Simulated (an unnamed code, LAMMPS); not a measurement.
# Relaxing amorphous Cd12Hg24S36 (72 atoms)

Wanted: the relaxed structure of amorphous Cd12Hg24S36 (72 atoms) and its electronic structure.

Program: the unnamed code. Level of theory: Kohn-Sham DFT, PBE, PAW (set soft_2), plane waves. Values are calculated unless marked as measured.

## (1) Starting point

The cell holds 72 atoms: 12 Cd, 24 Hg and 36 S. Its edges and angles: a = 12.348 Å, b = 12.348 Å, c = 12.348 Å, α = 90.0°, β = 90.0°, γ = 90.0°. 72 atoms (12 Cd, 24 Hg, 36 S) placed at random at 6.45 g/cm³, melted at 2500 K for 10 ps at fixed volume with the Stillinger-Weber II-VI potential (Zhou et al., Phys. Rev. B 88, 085309 (2013)). Quenched from 2500 K to 100 K at 100 K/ps and fixed volume, held 5 ps, then minimised at fixed cell.

Limits known from the start: The quench rate of 100 K/ps is many orders above laboratory rates, so the cell is likely richer in defects and strain than a real sample. The network of bonds at the start is that of the classical potential that made the cell. The Brillouin zone is sampled at Γ only, in a cell whose shortest periodic width is 12 Å. Spin–orbit coupling is left out, which matters for the levels of the heavy elements.

## (2) How the cell was made

A classical potential makes the cell.

This step: classical MD, Stillinger-Weber II-VI potential (Zhou et al., Phys. Rev. B 88, 085309 (2013)) (LAMMPS 22 Jul 2025 - Update 4).

in.lmp

```
# melt-quench of Cd12Hg24S36
units metal
atom_style atomic
boundary p p p
region box block 0 12.3485 0 12.3485 0 12.3485
create_box 3 box
mass 1 112.4140   # Cd
mass 2 200.5920   # Hg
mass 3 32.0600   # S
create_atoms 1 random 12 76850 NULL overlap 2.14 maxtry 2000
create_atoms 2 random 24 76857 NULL overlap 2.14 maxtry 2000
create_atoms 3 random 36 76864 NULL overlap 2.14 maxtry 2000
pair_style sw
pair_coeff * * CdTeZnSeHgS0.sw Cd Hg S
neigh_modify delay 0 every 1 check yes
thermo_style custom step time temp pe press density
thermo_modify norm yes
timestep 0.001
thermo 100
min_style cg
minimize 1e-4 1e-4 200 2000
reset_timestep 0
velocity all create 2500 76851 mom yes dist gaussian
fix lim all nve/limit 0.05
fix lan all langevin 2500 2500 0.1 76852 zero yes
thermo 500
run 1000 post no
unfix lim
unfix lan
thermo 1666
fix md all nvt temp 2500 2500 0.1
run 10000 post no
unfix md
thermo 2400
fix md all nvt temp 2500 100 0.1
run 24000 post no
unfix md
thermo 2500
fix md all nvt temp 100 100 0.1
run 5000 post no
unfix md
thermo 100
min_style cg
minimize 0 1e-3 2000 20000
write_dump all custom glass.dump id type xs ys zs modify sort id
```

The run is started by

```console
lmp -in in.lmp -log none -nocite
```

Standard output:

```text
LAMMPS (22 Jul 2025 - Update 4)
Created orthogonal box = (0 0 0) to (12.3485 12.3485 12.3485)
Created 12 atoms
Created 24 atoms
Created 36 atoms
   Step          Time           Temp          PotEng         Press         Density
         0   0              0              0.69907958     456512.7       6.4529669
        93   0.093          0             -1.8166809      5891.0252      6.4529669
93 steps with 72 atoms
Minimization stats:
  Stopping criterion = energy tolerance
  Energy initial, next-to-last, final =
     0.699079580339454  -1.81650788488074  -1.81668093626492
  Force two-norm initial, final = 107.98737 0.47438734
  Iterations, force evaluations = 93 157
   Step          Time           Temp          PotEng         Press         Density
         0   0              2500          -1.8166809      18905.885      6.4529669
       500   0.5            2694.9996     -1.4483656      61562.473      6.4529669
[... 10 lines left out ...]
[... 1 line left out ...]
10000 steps with 72 atoms
   Step          Time           Temp          PotEng         Press         Density
[... 12 lines left out ...]
24000 steps with 72 atoms
   Step          Time           Temp          PotEng         Press         Density
[... 1 line left out ...]
     37500   37.5           99.320221     -1.9643762      594.60421      6.4529669
     40000   40             91.858189     -1.9645821      1964.7357      6.4529669
5000 steps with 72 atoms
   Step          Time           Temp          PotEng         Press         Density
     40000   40             91.858189     -1.9645821      1964.7361      6.4529669
     40085   40.085         91.858189     -1.9754805      43.963359      6.4529669
85 steps with 72 atoms
Minimization stats:
  Stopping criterion = force tolerance
  Energy initial, next-to-last, final =
     -1.96458213803792  -1.97548052902722   -1.9754805298519
  Force two-norm initial, final = 3.8266379 0.00082009677
  Iterations, force evaluations = 85 169
```

## (3) Single point at the start

The forces at the start show how far the geometry lies from a minimum of this functional.

input.yaml

```yaml
crystal:
  lattice:
    - [12.3485, 0.0, 0.0]
    - [0.0, 12.3485, 0.0]
    - [0.0, 0.0, 12.3485]
  atoms:
    - { symbol: Cd, position: [0.95293, 0.02792, 0.09141] }
    - { symbol: Cd, position: [0.7258, 0.09152, 0.69419] }
    - { symbol: Cd, position: [0.23364, 0.39629, 0.70807] }
    - { symbol: Cd, position: [0.70893, 0.85349, 0.9387] }
    - { symbol: Cd, position: [0.2063, 0.09618, 0.88174] }
    - { symbol: Cd, position: [0.21351, 0.73697, 0.54088] }
    - { symbol: Cd, position: [0.3605, 0.56275, 0.16679] }
    - { symbol: Cd, position: [0.83924, 0.55418, 0.68648] }
    - { symbol: Cd, position: [0.56003, 0.40941, 0.60705] }
    - { symbol: Cd, position: [0.99231, 0.70507, 0.23246] }
    - { symbol: Cd, position: [0.09764, 0.3693, 0.08465] }
    - { symbol: Cd, position: [0.60746, 0.57061, 0.90628] }
    - { symbol: Hg, position: [0.82976, 0.46004, 0.13609] }
    - { symbol: Hg, position: [0.46386, 0.64143, 0.36651] }
    - { symbol: Hg, position: [0.71485, 0.56575, 0.39489] }
    - { symbol: Hg, position: [0.04938, 0.13163, 0.62816] }
    - { symbol: Hg, position: [0.82662, 0.23976, 0.3336] }
    - { symbol: Hg, position: [0.55294, 0.08455, 0.06438] }
    - { symbol: Hg, position: [0.55048, 0.85788, 0.5767] }
    - { symbol: Hg, position: [0.34609, 0.99501, 0.34874] }
    - { symbol: Hg, position: [0.91919, 0.77868, 0.50886] }
    - { symbol: Hg, position: [0.45734, 0.96077, 0.82329] }
    - { symbol: Hg, position: [0.10701, 0.44386, 0.38082] }
    - { symbol: Hg, position: [0.11814, 0.5821, 0.86881] }
    - { symbol: Hg, position: [0.61371, 0.1219, 0.42108] }
    - { symbol: Hg, position: [0.38623, 0.31573, 0.96088] }
    - { symbol: Hg, position: [0.95548, 0.23266, 0.84341] }
    - { symbol: Hg, position: [0.59188, 0.33579, 0.18573] }
    - { symbol: Hg, position: [0.70216, 0.87348, 0.26357] }
    - { symbol: Hg, position: [0.2493, 0.86808, 0.13797] }
    - { symbol: Hg, position: [0.3413, 0.72678, 0.85796] }
    - { symbol: Hg, position: [0.97127, 0.86874, 0.77114] }
    - { symbol: Hg, position: [0.10515, 0.16202, 0.35914] }
    - { symbol: Hg, position: [0.28748, 0.1831, 0.16232] }
    - { symbol: Hg, position: [0.39738, 0.32296, 0.37852] }
    - { symbol: Hg, position: [0.90626, 0.37458, 0.56575] }
    - { symbol: S, position: [0.68749, 0.44588, 0.76497] }
    - { symbol: S, position: [0.8868, 0.44032, 0.34826] }
    - { symbol: S, position: [0.24984, 0.40135, 0.23308] }
    - { symbol: S, position: [0.74552, 0.98749, 0.09558] }
    - { symbol: S, position: [0.50626, 0.17306, 0.86386] }
    - { symbol: S, position: [0.29927, 0.16083, 0.47926] }
    - { symbol: S, position: [0.54046, 0.74195, 0.77979] }
    - { symbol: S, position: [0.01607, 0.56668, 0.07153] }
    - { symbol: S, position: [0.48256, 0.14982, 0.25335] }
    - { symbol: S, position: [0.01227, 0.03404, 0.89649] }
    - { symbol: S, position: [0.1124, 0.89824, 0.61867] }
    - { symbol: S, position: [0.74217, 0.23748, 0.85083] }
    - { symbol: S, position: [0.11575, 0.32281, 0.55516] }
    - { symbol: S, position: [0.33631, 0.02148, 0.02639] }
    - { symbol: S, position: [0.53419, 0.06775, 0.60912] }
    - { symbol: S, position: [0.18116, 0.30409, 0.89681] }
    - { symbol: S, position: [0.7658, 0.89017, 0.73453] }
    - { symbol: S, position: [0.9365, 0.66878, 0.82881] }
    - { symbol: S, position: [0.38431, 0.8183, 0.45057] }
    - { symbol: S, position: [0.74226, 0.93419, 0.45866] }
    - { symbol: S, position: [0.99632, 0.98508, 0.42486] }
    - { symbol: S, position: [0.76765, 0.6613, 0.99755] }
    - { symbol: S, position: [0.40881, 0.28927, 0.66998] }
    - { symbol: S, position: [0.0652, 0.64652, 0.41839] }
    - { symbol: S, position: [0.0572, 0.89739, 0.20945] }
    - { symbol: S, position: [0.28759, 0.03879, 0.6997] }
    - { symbol: S, position: [0.7286, 0.6912, 0.57539] }
    - { symbol: S, position: [0.78671, 0.68815, 0.23622] }
    - { symbol: S, position: [0.62627, 0.35123, 0.40948] }
    - { symbol: S, position: [0.2449, 0.68176, 0.04419] }
    - { symbol: S, position: [0.27904, 0.60868, 0.69365] }
    - { symbol: S, position: [0.85278, 0.1613, 0.54001] }
    - { symbol: S, position: [0.986, 0.21546, 0.18284] }
    - { symbol: S, position: [0.49578, 0.46422, 0.05127] }
    - { symbol: S, position: [0.4936, 0.59597, 0.58136] }
    - { symbol: S, position: [0.75386, 0.24568, 0.09011] }
kpoints:
  mp_grid: { grid: [1, 1, 1] }
hamiltonian:
  xc: pbe
scf:
  occupations: { method: fermi_dirac, width: 0.05 }
output:
  forces: true
  stress: true
  populations: true
  dos:
    method: { smearing: { sigma: 0.08 } }
    de: 0.1
    projected: { site_lists: { Cd: [Cd], Hg: [Hg], S: [S] } }
  eigenvalues: true
```

The run is started by

```console
dft run input.yaml --threads 4 --pin off --max-ram 8192MiB --backend cpu --events-out ev --progress --plain --runs-dir out
```

Standard output:

```text
Engine: dft, aarch64-unknown-linux-gnu
Pseudopotentials: kind: paw
Pseudopotential: Cd, paw, valence charge 20, recommended cutoff 420 eV (normal), Cd.paw
Pseudopotential: Hg, paw, valence charge 20, recommended cutoff 420 eV (normal), Hg.paw
Pseudopotential: S, paw, valence charge 6, recommended cutoff 420 eV (normal), S.paw
[... 5 lines on functional and potentials left out ...]
Crystal: 72 atoms, lattice volume = 1882.967 Å³
Basis set: ecut = 420 eV, 36785 PW (Γ), exchange–correlation on 180×180×180 points (8 copies of the dense FFT grid, shifted against one another)
Bands: 562, of which v1, the nominal top of the filled ones, is band 468 counted from 1 (467 counted from 0)
Symmetry: 1 space group operations
Space group: P1 (ITA 1), of the structure as read, at distance tolerance 1.2e-4 Å
k-points: 1
[... 7 lines on functional and potentials left out ...]
Initial density: superposition of atomic densities (neutral atoms: chi_scale 0, normalization atom), corrected by the library's trained network
Initial wavefunctions: pseudopotential atomic-orbital guess
Functional: x = pbe(κ = 0.804, μ = 0.219515), c = pbe(β = 0.066725)
SCF iter   1: F=—  HF=-463045.491132 eV  |F-HF|=—  |Δ(HF+E_count)|=         —  Δρ=5.63e-3  dr2=3.15e0  ethr=1.77e-3  ⟨swp⟩=6.0  Hψ=1990  notcnv=0  defer=17
preconditioner: auto → LDOS  [metal: Δε(μ)=0.104 eV  Ē_g=9.884 eV  σ=0.050 eV  W_gap=0.47  n_scr=460 (ndim 8)  ℏωp=21.8 eV  f_vac=0.107  D(μ)=23.21/eV (n_scr^D=92)  β→1.0]
SCF iter   2: F=—  HF=-463045.356992 eV  |F-HF|=—  |Δ(HF+E_count)|=   1.34e-1  Δρ=3.35e-3  dr2=1.03e0  ethr=3.36e-4  ⟨swp⟩=2.0  Hψ=668  notcnv=0  defer=67
SCF iter   3: F=—  HF=-463045.281965 eV  |F-HF|=—  |Δ(HF+E_count)|=   7.50e-2  Δρ=1.00e-3  dr2=8.09e-2  ethr=1.10e-4  ⟨swp⟩=2.0  Hψ=593  notcnv=0  defer=67
SCF iter   4: F=—  HF=-463045.275689 eV  |F-HF|=—  |Δ(HF+E_count)|=   6.28e-3  Δρ=3.45e-4  dr2=6.40e-3  ethr=8.64e-6  ⟨swp⟩=2.0  Hψ=585  notcnv=0  defer=67
SCF iter   5: F=—  HF=-463045.275021 eV  |F-HF|=—  |Δ(HF+E_count)|=   6.68e-4  Δρ=1.69e-4  dr2=1.48e-3  ethr=6.84e-7  ⟨swp⟩=2.0  Hψ=719  notcnv=0  defer=67
SCF iter   6: F=—  HF=-463045.274801 eV  |F-HF|=—  |Δ(HF+E_count)|=   2.19e-4  Δρ=8.93e-5  dr2=4.02e-4  ethr=1.58e-7  ⟨swp⟩=2.0  Hψ=718  notcnv=0  defer=67
SCF iter   7: F=—  HF=-463045.274835 eV  |F-HF|=—  |Δ(HF+E_count)|=   3.40e-5  Δρ=5.64e-5  dr2=1.59e-4  ethr=4.30e-8  ⟨swp⟩=2.0  Hψ=602  notcnv=0  defer=67
SCF iter   8: F=—  HF=-463045.274785 eV  |F-HF|=—  |Δ(HF+E_count)|=   4.98e-5  Δρ=3.54e-5  dr2=6.57e-5  ethr=1.69e-8  ⟨swp⟩=2.0  Hψ=725  notcnv=0  defer=67
SCF iter   9: F=—  HF=-463045.280976 eV  |F-HF|=—  |Δ(HF+E_count)|=   6.19e-3  Δρ=2.18e-5  dr2=2.30e-5  ethr=7.02e-9  ⟨swp⟩=2.0  Hψ=563  notcnv=0  defer=67
SCF iter  10: F=—  HF=-463045.280974 eV  |F-HF|=—  |Δ(HF+E_count)|=   1.91e-6  Δρ=1.41e-5  dr2=1.00e-5  ethr=2.46e-9  ⟨swp⟩=2.0  Hψ=567  notcnv=0  defer=67
SCF iter  11: F=—  HF=-463045.280973 eV  |F-HF|=—  |Δ(HF+E_count)|=   8.68e-7  Δρ=8.51e-6  dr2=3.49e-6  ethr=1.07e-9  ⟨swp⟩=2.0  Hψ=541  notcnv=0  defer=67
SCF iter  12: F=—  HF=-463045.280973 eV  |F-HF|=—  |Δ(HF+E_count)|=   3.86e-7  Δρ=4.73e-6  dr2=1.11e-6  ethr=3.73e-10  ⟨swp⟩=2.0  Hψ=787  notcnv=0  defer=67
SCF iter  13: F=—  HF=-463045.280972 eV  |F-HF|=—  |Δ(HF+E_count)|=   1.21e-7  Δρ=2.55e-6  dr2=3.24e-7  ethr=1.18e-10  ⟨swp⟩=2.0  Hψ=603  notcnv=0  defer=67
SCF iter  14: F=-463045.280972 eV  HF=-463045.280972 eV  |F-HF|=7.46e-8  |Δ(HF+E_count)|=   3.15e-8  Δρ=1.34e-6  dr2=9.03e-8  ethr=1.07e-11  ⟨swp⟩=10.0  Hψ=2228  notcnv=0
SCF 1 converged in 14 iterations: F = -463045.280972 eV  dr2 = 9.03e-8
  greatest PAW one-centre occupation: 1.000 electrons in one spin orbital (limit 2), on the Hg atom at site 31 (counted from 0), in its partial waves of l = 0
SCF converged after 14 iterations
Free energy (F): -463045.280972 eV
Harris-Foulkes:  -463045.280972 eV  (|F-HF|=7.46e-8)
Internal energy: -463044.986356 eV  (E = F + TS)
E sigma→0 (E₀):  -463045.133664 eV
Entropy (-TS):   -0.294616 eV (-4.092 meV/atom)
Fermi energy:    7.656561 eV
--- Per-component energies (eV) ---
  E_band       = -18392.549786
  E_kinetic    = 24289.419353
  E_local      = -137950.026857  (includes V_loc(G=0)·N_el)
  E_nonlocal   = 3201.973295
  E_hartree    = 60671.155281
  E_xc         = -10848.340946
  E_vxc        = -12022.864352  (∫ρ·V_xc dr)
  E_paw        = -309278.692038  (= ΣΔE_a)
  E_vpaw       = -17253.381901  (= ΣTr[D̂ρ^β])
  E_aug_tail   = 0.022545  (compensation charges beyond the density's cutoff)
  E_ewald      = -93130.496989
  E_smearing   = -0.294616  (= −TS)
  E_closure    = -0.000000  (closes the sum)
  Σ components = -463045.280972   (vs F -463045.280972, Δ=0.00e0)
--- Forces (eV/Å), atoms counted from 1 ---
  atom   1  Cd     0.01718025     0.05466519     0.04935641
  atom   2  Cd    -0.15141860     0.01177231     0.44942181
  atom   3  Cd     0.62821735     0.11639122    -0.21828082
  atom   4  Cd     0.37117227    -0.19762877    -0.60384795
  atom   5  Cd     0.14674321    -0.36689177    -0.46849649
  atom   6  Cd     0.01462017    -0.18636883    -0.15941320
  atom   7  Cd     0.28914659     0.61131695     0.48773016
  atom   8  Cd     0.08011543     0.37830387     0.01689771
  atom   9  Cd    -0.33745870    -0.17647974     0.16289870
  atom  10  Cd     0.16272414    -0.14289139    -0.17453625
  atom  11  Cd    -0.32109758     0.38010820    -0.02479249
  atom  12  Cd     0.26957685     0.15936142    -0.03971316
  atom  13  Hg     0.44861028    -0.30004259    -0.38978604
  atom  14  Hg    -0.09660848    -0.82139738    -0.49351653
[...]
atom  71  S     -0.37300381     0.60061314    -0.34001789
  atom  72  S     -0.08100301     1.38752725     0.94798974
  max |Σ_I F_I| component: 6.94e-5 eV/Å
--- Stress (GPa, compression-positive) ---
       -0.149513      -0.245008      -0.068922
       -0.245008      -0.316587       0.105855
       -0.068922       0.105855      -0.820281
  P = ⅓ Tr σ = -0.4288 GPa (-4.288 kbar)
--- Band table (eV) ---
  k-point 0: bands = ["-107.2260", "-107.2016", "-107.1010", "-107.0972", [... 546 levels ...], "13.5703", "13.6293", "13.7306", "13.7543", "13.8275", "13.8511", "13.9016", "13.9254", "13.9584", "14.0396", "14.0704", "14.1119"]
--- Löwdin populations: 72 sites ---
  site symbol       q [e]
     0     Cd     18.7479
     1     Cd     18.7950
     2     Cd     18.7952
[...]
71      S      6.6393
  spilling = 0.007771 (of n_electrons = 936.000000)
```

It took 59 s on 4 threads of Arm Neoverse V1, shared host; peak memory 3 GiB.

The run gave:

```
free energy                             : -463045.2810 eV
free energy per atom                    : -6431.1845 eV/atom
SCF cycles                              : 14
pressure                                : -0.4288 GPa
r.m.s. force component                  : 0.428 eV/Å
longest force                           : 1.682 eV/Å
Fermi energy                            : 7.657 eV
levels partly filled by over 2 per cent : 6
spilling of the projection              : 0.007771
```

The r.m.s. force component of 0.43 eV/Å and the pressure of -0.43 GPa set the starting point.

Length of the force by element and coordination:

```csv
element,coordination,atoms,mean length of the force (eV/Å),spread,least,most
Cd,all,12,0.462,0.212,0.0756,0.834
Hg,all,24,0.615,0.232,0.206,1.04
S,all,36,0.759,0.385,0.212,1.68
```

(Continued in part 2 of 3.)

[Long decimals in the printed logs are rounded to 6 places.]

[Logs are printed without paths, hosts, clocks, repeated set-up lines and the standing remarks that a program may print on its own settings, such as how far it seeks lower states.]

[Hosts, paths, dates, database ids (printed as entryN), source tags and the programs' standing remarks are cut or masked in the printed files.]

[A walk said to have stopped at its limit may instead have ended on an SCF cycle that didn't converge.]
